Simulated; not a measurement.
## Ca_C (−1) in a 80-atom cell of CaZnC2O6 (R-3)

One charge state (−1) of a antisite in CaZnC2O6 (R-3), run in a cell of 80 host atoms with 1 C taken out and 1 Ca put in.

Calculated with an electronic-structure code; plane-wave PAW DFT, PBEsol; relaxation and single points of a defect supercell at fixed charge in a uniform background.

### 1. The starting structure

The cell holds 80 atoms: 9 Ca, 8 Zn, 15 C and 48 O. Cell: a = 11.991 Å, b = 11.991 Å, c = 11.991 Å, α = 47.3°, β = 47.3°, γ = 47.3°. It derives from CaZnC2O6 (space group R-3). Nearest the centre at fractional (0.379, 0.379, 0.879): Ca13 at 0.00 Å, O57 at 1.29 Å, O35 at 1.29 Å, O6 at 1.29 Å, Zn32 at 3.03 Å, Zn52 at 3.03 Å, Zn2 at 3.03 Å, O58 at 3.07 Å. The cell carries charge −1.

Structure file:

```xyz
80
Lattice="4.8097 2.7769 10.6271 -4.8097 2.7769 10.6271 0.0000 -5.5538 10.6271" Properties=species:S:1:pos:R:3 pbc="T T T"
Ca    0.0000    0.0000    0.0000
Zn    0.0000    0.0000    7.9703
C     0.0000    0.0000   12.0786
C     0.0000    0.0000    3.8620
O     1.6693   -0.3290    6.7419
O    -0.5497    1.6101    6.7419
O    -1.1195   -1.2811    6.7419
O    -1.6693    0.3290    9.1987
O     0.5497   -1.6101    9.1987
O     1.1195    1.2811    9.1987
Ca    0.0000   -2.7769    5.3136
Zn    0.0000   -2.7769   13.2839
Ca    0.0000   -2.7769   17.3922
C     0.0000   -2.7769    9.1756
O     1.6693   -3.1059   12.0555
O    -0.5497   -1.1668   12.0555
O    -1.1195   -4.0580   12.0555
O    -1.6693   -2.4479   14.5123
O     0.5497   -4.3870   14.5123
O     1.1195   -1.4957   14.5123
Ca   -2.4049    1.3884    5.3136
Zn   -2.4049    1.3884   13.2839
C    -2.4049    1.3884   17.3922
C    -2.4049    1.3884    9.1756
O    -0.7356    1.0595   12.0555
O    -2.9546    2.9986   12.0555
O    -3.5244    0.1073   12.0555
O    -4.0741    1.7174   14.5123
O    -1.8551   -0.2217   14.5123
O    -1.2853    2.6696   14.5123
Ca   -2.4049   -1.3884   10.6271
Zn   -2.4049   -1.3884   18.5974
C    -2.4049   -1.3884   22.7057
C    -2.4049   -1.3884   14.4891
O    -0.7356   -1.7174   17.3690
O    -2.9546    0.2217   17.3690
O    -3.5244   -2.6696   17.3690
O    -4.0741   -1.0595   19.8258
O    -1.8551   -2.9986   19.8258
O    -1.2853   -0.1073   19.8258
Ca    2.4049    1.3884    5.3136
Zn    2.4049    1.3884   13.2839
C     2.4049    1.3884   17.3922
C     2.4049    1.3884    9.1756
O     4.0741    1.0595   12.0555
O     1.8551    2.9986   12.0555
O     1.2853    0.1073   12.0555
O     0.7356    1.7174   14.5123
O     2.9546   -0.2217   14.5123
O     3.5244    2.6696   14.5123
Ca    2.4049   -1.3884   10.6271
Zn    2.4049   -1.3884   18.5974
C     2.4049   -1.3884   22.7057
C     2.4049   -1.3884   14.4891
O     4.0741   -1.7174   17.3690
O     1.8551    0.2217   17.3690
O     1.2853   -2.6696   17.3690
O     0.7356   -1.0595   19.8258
O     2.9546   -2.9986   19.8258
O     3.5244   -0.1073   19.8258
Ca    0.0000    2.7769   10.6271
Zn    0.0000    2.7769   18.5974
C     0.0000    2.7769   22.7057
C     0.0000    2.7769   14.4891
O     1.6693    2.4479   17.3690
O    -0.5497    4.3870   17.3690
O    -1.1195    1.4957   17.3690
O    -1.6693    3.1059   19.8258
O     0.5497    1.1668   19.8258
O     1.1195    4.0580   19.8258
Ca    0.0000    0.0000   15.9407
Zn    0.0000    0.0000   23.9110
C     0.0000    0.0000   28.0193
C     0.0000    0.0000   19.8027
O     1.6693   -0.3290   22.6826
O    -0.5497    1.6101   22.6826
O    -1.1195   -1.2811   22.6826
O    -1.6693    0.3290   25.1394
O     0.5497   -1.6101   25.1394
O     1.1195    1.2811   25.1394
```

Known beforehand: the electronic dielectric constant, (3.38, 3.38, 2.61), and the static one, (10.54, 10.54, 8.61), from a response run on this crystal (DFPT, PBEsol) at that run's own cell.

The cell's shortest repeat is 9.6 Å.

Spin is on, and the cell's moment is fixed at 1 μB.

### 2. Relaxing the atoms, PBEsol

Random displacements of about 0.05 Å break the site symmetry at the start, so that the relaxation can reach a distorted minimum if there is one. Forces are taken at one point at (¼, ¼, ¼). The cell holds 1 electron more than the neutral one, with a uniform background that keeps it neutral on the whole. The electron count is odd, so at least one spin is unpaired; this run locks the moment at 1 μB.

A first try with fixed occupations did not converge (131 cycles in all, 6.2 min). This run has a Fermi–Dirac width of 0.01 eV.

qm1_M1.relax_smeared/input.yaml reads:

```yaml
crystal:
  lattice:
    - [2.40485163, 1.38844172, 5.31355129]
    - [-2.40485163, 1.38844172, 5.31355129]
    - [0.0, -2.77688349, 5.31355127]
  atoms:
    - { symbol: Ca, position: [0.0, 0.0, 0.0] }
    - { symbol: Zn, position: [0.5, 0.5, 0.5] }
    - { symbol: C, position: [0.75772416, 0.75772416, 0.75772416] }
    - { symbol: C, position: [0.24227584, 0.24227584, 0.24227584] }
    - { symbol: O, position: [0.73051136, 0.03638481, 0.50192049] }
    - { symbol: O, position: [0.50192049, 0.73051136, 0.03638481] }
    - { symbol: O, position: [0.03638481, 0.50192049, 0.73051136] }
    - { symbol: O, position: [0.26948864, 0.96361519, 0.49807951] }
    - { symbol: O, position: [0.49807951, 0.26948864, 0.96361519] }
    - { symbol: O, position: [0.96361519, 0.49807951, 0.26948864] }
  supercell: [2, 2, 2]
  defects: [{ substitution: { at: 12, symbol: Ca } }]
total_charge: -1
basis:
  ecutwfc: 420
  xc_grid: 2
hamiltonian:
  xc: pbesol
kpoints:
  mp_grid: { grid: [1, 1, 1], shift: [0.25, 0.25, 0.25] }
magnetization:
  spin_polarized: true
  initial_magnetization: 1
  spin_locking: { lock_magnetization: hard }
scf:
  occupations: { method: fermi_dirac, width: 0.01 }
  max_iter: 60
output:
  forces: true
  charged_corrections: { epsilon: [3.38, 3.38, 2.61], static_epsilon: [10.54, 10.54, 8.61] }
relax:
  f_tol: 0.02
  max_steps: 80
  random_displacement: { amplitude: 0.05, seed: 680 }
checkpoint:
  write: "../qm1_M1.relax_smeared.run"
  compress: false
  write_wavefunctions: true
  write_every: 100000
```

Launch:

```console
dft run input.yaml --threads 4 --pin off --max-ram 7536MiB --backend cpu --events-out ev --progress --plain --runs-dir out
```

Numbers of over 12 decimals in the logs are rounded to 6 here.

Log:

```text
[... repeated set-up lines and file paths are left out, and long positions are rounded to six places ...]
Engine: dft, aarch64-unknown-linux-gnu
Pseudopotentials: kind: paw
Pseudopotential: Ca, paw, valence charge 10, recommended cutoff 420 eV (normal), Ca.paw
Pseudopotential: Zn, paw, valence charge 12, recommended cutoff 420 eV (normal), Zn.paw
Pseudopotential: C, paw, valence charge 4, recommended cutoff 420 eV (normal), C.paw
Pseudopotential: O, paw, valence charge 6, recommended cutoff 420 eV (normal), O.paw
Functional definition: PBEsol
  exchange = pbesol_x
  correlation = pbesol_c
Crystal: 80 atoms, lattice volume = 851.613 Å³
Basis set: ecut = 420 eV, 16631 PW (Γ), exchange–correlation on 162×162×162 points (8 copies of the dense FFT grid, shifted against one another)
Bands: 348, of which v1, the nominal top of the filled ones, is band 268 counted from 1 (267 counted from 0)
Symmetry: 1 space group operations
k-points: 1
Non-local potential: Ca, projectors of the file, l = 0: 3, l = 1: 2, l = 2: 2
Non-local potential: Zn, projectors of the file, l = 0: 2, l = 1: 2, l = 2: 3, l = 3: 1
Non-local potential: C, projectors of the file, l = 0: 2, l = 1: 2, l = 2: 1
Non-local potential: O, projectors of the file, l = 0: 2, l = 1: 2, l = 2: 1
PAW form: soft (Blöchl's): semilocal exchange-correlation on the pseudo side does not see the compensation charge
PAW frozen core: Ca, regenerated for the run's functional, and the local potential with it (the file was generated under x = pbe(κ = 0.804, μ = 0.219515), c = pbe(β = 0.066725))
PAW frozen core: Zn, regenerated for the run's functional, and the local potential with it (the file was generated under x = pbe(κ = 0.804, μ = 0.219515), c = pbe(β = 0.066725))
PAW frozen core: C, regenerated for the run's functional, and the local potential with it (the file was generated under x = pbe(κ = 0.804, μ = 0.219515), c = pbe(β = 0.066725))
PAW frozen core: O, regenerated for the run's functional, and the local potential with it (the file was generated under x = pbe(κ = 0.804, μ = 0.219515), c = pbe(β = 0.066725))
PAW one-centre angular grid: Ca, 110 points (default); XC on 64 Gauss nodes
PAW one-centre angular grid: Zn, 590 points (default); XC on 64 Gauss nodes
PAW one-centre angular grid: C, 110 points (default); XC on 64 Gauss nodes
PAW one-centre angular grid: O, 110 points (default); XC on 64 Gauss nodes
Initial density: superposition of atomic densities (chi_scale 0.1, normalization cell, long waves kept (reshape's long-wave potential 0.53 eV rms))
Starting moments: Σ|m| = 1 μB on 80 of 80 sites
Initial wavefunctions: pseudopotential atomic-orbital guess
Functional: x = pbesol(κ = 0.804, μ = 0.123457), c = pbesol(β = 0.046)
SCF iter   1: F=—  HF=-73070.288361 eV  |F-HF|=—  |Δ(HF+E_count)|=         —  Δρ=6.69e-2 (↑6.56e-2 ↓6.69e-2)  dr2=2.49e2  dr2_m=2.85e-1  M=1.000 μB ∫|m|=1.045 μB  β_m=0.30  ethr=3.10e-3  ⟨swp⟩=8.0  Hψ=3972  notcnv=0  defer=74
preconditioner: auto → Resta (q_TF=auto, 2.525 Å⁻¹)  ε∞=4.8  [insulator: Δε(μ)=0.126 eV  Ē_g=14.770 eV  σ=0.010 eV  W_gap=1.00  n_scr=218 (ndim 8)  ℏωp=28.8 eV  f_vac=0.000  D(μ)=0.36/eV (n_scr^D=0)  ε∞_Penn≈4.8]
spin=Collinear: Resta preconditioning applied to the charge; magnetization (m = ρ↑ − ρ↓) channel mixes plain (no charge-response kernel on spin).
SCF iter   2: F=—  HF=-73022.245019 eV  |F-HF|=—  |Δ(HF+E_count)|=    4.80e1  Δρ=3.93e-2 (↑3.93e-2 ↓3.76e-2)  dr2=7.50e1  dr2_m=3.70e-1  M=1.000 μB ∫|m|=1.093 μB  β_m=0.45  ethr=3.10e-3  ⟨swp⟩=3.0  Hψ=1358  notcnv=0  defer=150
SCF iter   3: F=—  HF=-73001.108003 eV  |F-HF|=—  |Δ(HF+E_count)|=    2.11e1  Δρ=1.54e-2 (↑1.52e-2 ↓1.54e-2)  dr2=1.02e1  dr2_m=1.44e-2  M=1.000 μB ∫|m|=1.172 μB  β_m=0.52  ethr=3.10e-3  ⟨swp⟩=3.5  Hψ=1364  notcnv=0  defer=148
SCF iter   4: F=—  HF=-72999.100540 eV  |F-HF|=—  |Δ(HF+E_count)|=    2.01e0  Δρ=1.77e-2 (↑1.77e-2 ↓1.19e-2)  dr2=1.28e1  dr2_m=2.33e-1  M=1.000 μB ∫|m|=1.044 μB  β_m=0.76  ethr=1.90e-3  ⟨swp⟩=4.0  Hψ=1298  notcnv=0  defer=142
SCF iter   5: F=—  HF=-73001.533300 eV  |F-HF|=—  |Δ(HF+E_count)|=    2.43e0  Δρ=1.87e-2 (↑1.87e-2 ↓1.36e-2)  dr2=1.48e1  dr2_m=2.73e-1  M=1.000 μB ∫|m|=1.098 μB  β_m=0.57  ethr=1.90e-3  ⟨swp⟩=3.0  Hψ=1368  notcnv=0  defer=142
SCF iter   6: F=—  HF=-72999.868426 eV  |F-HF|=—  |Δ(HF+E_count)|=    1.66e0  Δρ=1.40e-2 (↑1.40e-2 ↓9.38e-3)  dr2=9.27e0  dr2_m=2.00e-1  M=1.000 μB ∫|m|=1.098 μB  β_m=0.75  ethr=1.90e-3  ⟨swp⟩=2.0  Hψ=995  notcnv=0  defer=145
SCF iter   7: F=—  HF=-72998.780727 eV  |F-HF|=—  |Δ(HF+E_count)|=    1.09e0  Δρ=8.87e-3 (↑8.87e-3 ↓5.89e-3)  dr2=4.41e0  dr2_m=6.26e-2  M=1.000 μB ∫|m|=1.079 μB  β_m=0.74  ethr=1.73e-3  ⟨swp⟩=2.0  Hψ=810  notcnv=0  defer=148
SCF iter   8: F=—  HF=-72998.385854 eV  |F-HF|=—  |Δ(HF+E_count)|=   3.95e-1  Δρ=6.69e-3 (↑6.69e-3 ↓2.29e-3)  dr2=7.04e-1  dr2_m=9.07e-2  M=1.000 μB ∫|m|=1.042 μB  β_m=0.87  ethr=8.25e-4  ⟨swp⟩=2.5  Hψ=822  notcnv=0  defer=142
SCF iter   9: F=—  HF=-72998.361519 eV  |F-HF|=—  |Δ(HF+E_count)|=   2.43e-2  Δρ=4.55e-3 (↑4.55e-3 ↓3.68e-3)  dr2=8.25e-1  dr2_m=6.02e-2  M=1.000 μB ∫|m|=1.050 μB  β_m=0.93  ethr=1.32e-4  ⟨swp⟩=2.5  Hψ=705  notcnv=0  defer=142
SCF iter  10: F=—  HF=-72998.368572 eV  |F-HF|=—  |Δ(HF+E_count)|=   7.05e-3  Δρ=1.88e-3 (↑1.88e-3 ↓1.49e-3)  dr2=1.83e-1  dr2_m=5.57e-3  M=1.000 μB ∫|m|=1.140 μB  β_m=0.87  ethr=1.32e-4  ⟨swp⟩=3.0  Hψ=589  notcnv=0  defer=142
SCF iter  11: F=—  HF=-72998.369914 eV  |F-HF|=—  |Δ(HF+E_count)|=   1.34e-3  Δρ=3.45e-3 (↑1.76e-3 ↓3.45e-3)  dr2=1.04e-1  dr2_m=4.35e-2  M=1.000 μB ∫|m|=1.741 μB  β_m=0.31  ethr=3.41e-5  ⟨swp⟩=4.0  Hψ=1089  notcnv=0  defer=142
SCF iter  12: F=—  HF=-72998.393077 eV  |F-HF|=—  |Δ(HF+E_count)|=   2.32e-2  Δρ=4.41e-3 (↑2.25e-3 ↓4.41e-3)  dr2=1.76e-1  dr2_m=6.84e-2  M=1.000 μB ∫|m|=2.266 μB  β_m=0.84  ethr=1.94e-5  ⟨swp⟩=3.0  Hψ=1122  notcnv=0  defer=142
SCF iter  13: F=-72997.791400 eV  HF=-72998.445313 eV  |F-HF|=6.54e-1  |Δ(HF+E_count)|=   5.22e-2  Δρ=4.50e-3 (↑4.50e-3 ↓1.81e-3)  dr2=6.84e-1  dr2_m=3.20e-2  M=1.000 μB ∫|m|=2.209 μB  β_m=0.57  ethr=1.94e-5  ⟨swp⟩=4.0  Hψ=1139  notcnv=0  defer=142  recentre
SCF iter  14: F=-72998.380814 eV  HF=-72998.426103 eV  |F-HF|=4.53e-2  |Δ(HF+E_count)|=   1.92e-2  Δρ=2.01e-3 (↑1.07e-3 ↓2.01e-3)  dr2=5.65e-2  dr2_m=1.25e-2  M=1.000 μB ∫|m|=2.643 μB  β_m=0.57  ethr=1.94e-5  ⟨swp⟩=3.0  Hψ=1218  notcnv=0  defer=142
SCF iter  15: F=-72998.397169 eV  HF=-72998.428071 eV  |F-HF|=3.09e-2  |Δ(HF+E_count)|=   1.97e-3  Δρ=9.12e-4 (↑9.12e-4 ↓5.44e-4)  dr2=3.34e-2  dr2_m=1.79e-3  M=1.000 μB ∫|m|=2.698 μB  β_m=0.73  ethr=1.06e-5  ⟨swp⟩=3.5  Hψ=1254  notcnv=0  defer=142
[...]
SCF iter   5: F=—  HF=-73032.597020 eV  |F-HF|=—  |Δ(HF+E_count)|=   6.33e-4  Δρ=2.41e-3 (↑1.84e-4 ↓2.41e-3)  dr2=6.39e-2  dr2_m=1.12e-2  M=1.000 μB ∫|m|=1.113 μB  β_m=0.56  ethr=5.25e-6  ⟨swp⟩=2.0  Hψ=930  notcnv=0  defer=148  recentre
SCF iter   6: F=—  HF=-73032.595673 eV  |F-HF|=—  |Δ(HF+E_count)|=   1.35e-3  Δρ=4.06e-4 (↑2.01e-4 ↓4.06e-4)  dr2=1.71e-3  dr2_m=2.08e-4  M=1.000 μB ∫|m|=1.112 μB  β_m=0.45  ethr=5.25e-6  ⟨swp⟩=2.0  Hψ=735  notcnv=0  defer=148
SCF iter   7: F=—  HF=-73032.595460 eV  |F-HF|=—  |Δ(HF+E_count)|=   2.13e-4  Δρ=2.28e-4 (↑5.02e-5 ↓2.28e-4)  dr2=4.60e-4  dr2_m=1.03e-4  M=1.000 μB ∫|m|=1.111 μB  β_m=0.64  ethr=3.20e-7  ⟨swp⟩=2.0  Hψ=1048  notcnv=0  defer=148
SCF iter   8: F=—  HF=-73032.595460 eV  |F-HF|=—  |Δ(HF+E_count)|=   2.25e-7  Δρ=2.47e-4 (↑3.50e-5 ↓2.47e-4)  dr2=5.67e-4  dr2_m=1.31e-4  M=1.000 μB ∫|m|=1.111 μB  β_m=0.57  ethr=8.60e-8  ⟨swp⟩=1.5  Hψ=735  notcnv=0  defer=148
SCF iter   9: F=—  HF=-73032.595488 eV  |F-HF|=—  |Δ(HF+E_count)|=   2.81e-5  Δρ=4.34e-4 (↑8.21e-6 ↓4.34e-4)  dr2=1.97e-3  dr2_m=3.69e-4  M=1.000 μB ∫|m|=1.111 μB  β_m=0.74  ethr=8.60e-8  ⟨swp⟩=2.0  Hψ=734  notcnv=0  defer=148  recentre
SCF iter  10: F=—  HF=-73032.595448 eV  |F-HF|=—  |Δ(HF+E_count)|=   4.00e-5  Δρ=2.52e-4 (↑5.28e-6 ↓2.52e-4)  dr2=6.68e-4  dr2_m=1.24e-4  M=1.000 μB ∫|m|=1.111 μB  β_m=0.87  ethr=8.60e-8  ⟨swp⟩=1.5  Hψ=549  notcnv=0  defer=148
SCF iter  11: F=—  HF=-73032.595433 eV  |F-HF|=—  |Δ(HF+E_count)|=   1.47e-5  Δρ=9.12e-5 (↑6.49e-6 ↓9.12e-5)  dr2=8.96e-5  dr2_m=1.56e-5  M=1.000 μB ∫|m|=1.111 μB  β_m=0.93  ethr=8.60e-8  ⟨swp⟩=2.0  Hψ=739  notcnv=0  defer=148
SCF iter  12: F=—  HF=-73032.596375 eV  |F-HF|=—  |Δ(HF+E_count)|=   9.42e-4  Δρ=3.55e-5 (↑3.42e-6 ↓3.55e-5)  dr2=1.42e-5  dr2_m=2.32e-6  M=1.000 μB ∫|m|=1.111 μB  β_m=0.78  ethr=1.67e-8  ⟨swp⟩=1.5  Hψ=623  notcnv=0  defer=148
SCF iter  13: F=—  HF=-73032.596374 eV  |F-HF|=—  |Δ(HF+E_count)|=   3.57e-7  Δρ=1.40e-5 (↑2.40e-6 ↓1.40e-5)  dr2=2.33e-6  dr2_m=3.24e-7  M=1.000 μB ∫|m|=1.111 μB  β_m=0.54  ethr=2.66e-9  ⟨swp⟩=2.0  Hψ=661  notcnv=0  defer=148
iter 14 did not close the SCF: its close was put off for a magnetic moment that had not settled (scf_convergence_deferred on its scf_iter line)
SCF iter  14: F=-73032.596374 eV  HF=-73032.596374 eV  |F-HF|=2.52e-8  |Δ(HF+E_count)|=   1.55e-7  Δρ=1.51e-6 (↑6.09e-7 ↓1.51e-6)  dr2=2.74e-8  dr2_m=3.69e-9  M=1.000 μB ∫|m|=1.111 μB  β_m=0.55  ethr=1.87e-11  ⟨swp⟩=3.0  Hψ=2148  notcnv=0
SCF iter  15: F=-73032.596374 eV  HF=-73032.596374 eV  |F-HF|=3.64e-9  |Δ(HF+E_count)|=   2.50e-9  Δρ=6.73e-7 (↑2.33e-7 ↓6.73e-7)  dr2=5.40e-9  dr2_m=8.02e-10  M=1.000 μB ∫|m|=1.111 μB  ethr=5.13e-12  ⟨swp⟩=1.0  Hψ=1625  notcnv=0
SCF 39 converged in 15 iterations: F = -73032.596374 eV  dr2 = 5.40e-9
relax step  39: F+E_penalty+E_count = -73032.59637414 eV  Δ(F+E_penalty+E_count) = -4.422e-4 eV  max|allowed force component| = 1.734e-2 eV/Å  Δτ_max = 0.0116 Å  (15 SCF iters, accepted)
NSCF: frozen V_eff on 1 k-points
the band table was solved once a step of the walk had ended and its energy, with any forces and stress, was formed, with the checks that follow a solve (2710 applications of the Hamiltonian). They found nothing against the state; [...]
SCF converged after 15 iterations
Stability checked in part: among states of this total moment the steps that led to this state did not find it unstable. No probe was made; neither looks for a lower state of another moment (fixed_total_moment; see scf.lower_state_search)
Magnetization: 1.0000 μB (268.0000 up, 267.0000 down)
Absolute magnetization: 1.1170 μB (∫|ρ↑−ρ↓|, with the PAW one-centre terms)
Spin contamination: 0.0030 ħ² per cell (⟨S²⟩ above its minimum at these occupations)
Per-site moments (μB) at R_I (Å): [(1.4461736911565925e-5, 0.965171), (0.014218, 0.785770), (-3.6375901130955145e-6, 0.530515), [... 77 left out ...]
Free energy (F): -73032.596374 eV
Harris-Foulkes:  -73032.596374 eV  (|F-HF|=3.64e-9)
Internal energy: -73032.594710 eV  (E = F + TS)
E sigma→0 (E₀):  -73032.595542 eV
Entropy (-TS):   -0.001664 eV (-0.021 meV/atom)
Fermi energy:    6.374691 (↑ 7.987478, ↓ 6.374691) eV
--- Per-component energies (eV) ---
  E_band       = -1916.687638
  E_kinetic    = 13356.545566
  E_local      = -40046.803265  (includes V_loc(G=0)·N_el)
  E_nonlocal   = 8305.680401
  E_hartree    = 14728.529478
  E_xc         = -6500.281016
  E_vxc        = -7304.545841  (∫ρ·V_xc dr)
  E_paw        = -30677.375048  (= ΣΔE_a)
  E_vpaw       = -5684.739479  (= ΣTr[D̂ρ^β])
  E_aug_tail   = 0.115717  (compensation charges beyond the density's cutoff)
  E_ewald      = -32208.464858
  E_core_change = 9.458315  (= ΣΔE_core)
  E_smearing   = -0.001664  (= −TS)
  E_closure    = 0.000000  (closes the sum)
  E_deformation_potential = -14.530393  (in the stress; not in F)
  Σ components = -73032.596374   (vs F -73032.596374, Δ=0.00e0)
--- Forces (eV/Å), atoms counted from 1 ---
  atom   1  Ca     0.00038475     0.00155845    -0.00007658
  atom   2  Zn     0.00302960     0.00303674     0.00183542
  [... 3 atoms left out ...]
  atom   6  O      0.00293806    -0.00230051    -0.00183805
  [... 3 atoms left out ...]
  atom  10  O     -0.00329048    -0.00206512     0.00329410
  [... 2 atoms left out ...]
  atom  13  Ca    -0.00168963     0.00163140    -0.00016157
  [... 18 atoms left out ...]
  atom  32  Zn    -0.00013585    -0.00097065     0.00098918
  [... 2 atoms left out ...]
  atom  35  O      0.00231042    -0.00159369     0.00115165
  [... 3 atoms left out ...]
  atom  39  O     -0.00444203    -0.00419637     0.00275911
  [... 12 atoms left out ...]
  atom  52  Zn    -0.00491062     0.00035984    -0.00323192
  [... 4 atoms left out ...]
  atom  57  O      0.00360205     0.00238179     0.00208310
  atom  58  O     -0.00066441     0.00370047     0.00683781
  [... 22 atoms left out ...]
  max |Σ_I F_I| component: 6.43e-5 eV/Å
--- Charged-cell corrections in eV (Makov–Payne, q = -1.000 e, ε = [10.540, 10.540, 8.610]) ---
  F (periodic)     = -73032.596374  (uncorrected; the corrections below are reported, never added to it)
  E_corr1          = +0.214984  (monopole, q²α_M/2ε̄L, of the cell on which ε is isotropic)
  F Makov-Payne    = -73032.381391  (F + E_corr1; no measured alignment; for a localised charge, not one spread in a band: unchecked)
  no potential alignment in this run, which stands beside a crystal: run the host's input off dft write-host-input, and read the two finished runs by dft place-levels (neither reads a slab, a wire or a sheet, whose cell leaves a vacuum)
--- Band table (eV) ---
  k-point 0 ↑: bands = ["-32.3890", "-32.3500", "-32.3043", "-32.3027", [... 340 left out ...] "15.5112", "15.7647", "15.8279", "15.9152"]
  k-point 0 ↓: bands = ["-32.3890", "-32.3499", "-32.3043", "-32.3027", [... 340 left out ...] "15.5214", "15.7710", "15.8367", "15.9278"]
--- Relaxed structure (39 steps of the walk, 36 accepted, 0 SCFs on fresh bases) ---
  F+E_penalty+E_count = -73032.59637414 eV   max|allowed force component| = 1.734e-2 eV/Å
  atoms:
    - { symbol: Ca, position: [-0.003020, -0.011680, 0.011535] }
    - { symbol: Zn, position: [0.229704, 0.225084, 0.272451] }
    [... 3 atoms left out ...]
    - { symbol: O, position: [0.252644, 0.281572, 0.068034] }
    [... 3 atoms left out ...]
    - { symbol: O, position: [0.500822, 0.251586, 0.126421] }
    [... 2 atoms left out ...]
    - { symbol: Ca, position: [0.405353, 0.409717, 0.919321] }
    [... 18 atoms left out ...]
    - { symbol: Zn, position: [0.231585, 0.769171, 0.729215] }
    [... 2 atoms left out ...]
    - { symbol: O, position: [0.296123, 0.563131, 0.748100] }
    [... 3 atoms left out ...]
    - { symbol: O, position: [0.250632, 0.625873, 0.998875] }
    [... 12 atoms left out ...]
    - { symbol: Zn, position: [0.764618, 0.236866, 0.729111] }
    [... 4 atoms left out ...]
    - { symbol: O, position: [0.559013, 0.253122, 0.788735] }
    - { symbol: O, position: [0.621247, 0.499897, 0.750641] }
    [... 22 atoms left out ...]
```

Run time: 36 min. Hardware: 4 threads of Arm Neoverse V1, shared host; peak memory 3.5 GiB; 2.4 h of CPU time.

The steps of the relaxation (22 of 39):

```csv
step,energy less that of the first step (eV),largest force component (eV/Å)
1,0.0000,38.4047
3,-26.9209,11.0434
5,-32.3936,0.9156
6,-32.7805,0.9617
8,-33.3593,0.6226
10,-33.7972,0.1482
12,-33.9264,0.5411
14,-34.1253,0.2249
15,-34.1439,0.2331
17,-34.1567,0.0902
19,-34.1605,0.0425
21,-34.1610,0.0223
23,-34.1611,0.0065
25,-34.1611,0.0054
26,-34.1612,0.0085
28,-34.1613,0.0646
30,-34.1624,0.0633
32,-34.1636,0.0278
34,-34.1654,0.0945
35,-34.1667,0.0677
37,-34.1679,0.0280
39,-34.1683,0.0173
```

Relaxation steps 16, 31, 38 were tried and not accepted.

The atoms that moved most (Å, from the sites as typed, ahead of the random displacement, the mean shift of all atoms taken out):

```csv
atom,dx,dy,dz,length
Ca13,-0.019,-0.066,1.042,1.044
O6,0.412,-0.505,-0.339,0.735
O57,0.188,0.544,-0.354,0.676
O35,-0.547,-0.051,-0.285,0.619
O5,0.313,0.080,0.310,0.448
Ca21,0.332,0.227,0.090,0.412
Ca41,-0.364,0.094,0.096,0.388
Ca71,0.053,-0.359,0.075,0.370
```

The largest force component ends at 0.0173 eV/Å, within the tolerance of 0.02 eV/Å. The energy fell by 34.17 eV, counted from the randomly displaced start.

Neighbours of Ca13 at the end:

```csv
atom,distance (Å)
O6,2.136
O35,2.138
O57,2.180
O39,2.345
O10,2.366
O58,2.385
Zn2,2.963
Zn52,3.005
Zn32,3.008
```

(Continued in part 2 of 2.)

[Logs are printed without paths, hosts, clocks, repeated set-up lines and the standing remarks that a program may print on its own settings, such as how far it seeks lower states.]

[Hosts, paths, dates, database ids (printed as entryN), source tags and the programs' standing remarks are cut or masked in the printed files.]

[A defect's name tells the site on which it was built; relaxed atoms can leave that site.]

[For some hosts the program warned that the k-mesh of the response run may be too coarse for force constants and the static dielectric constant; such warnings are not shown here.]
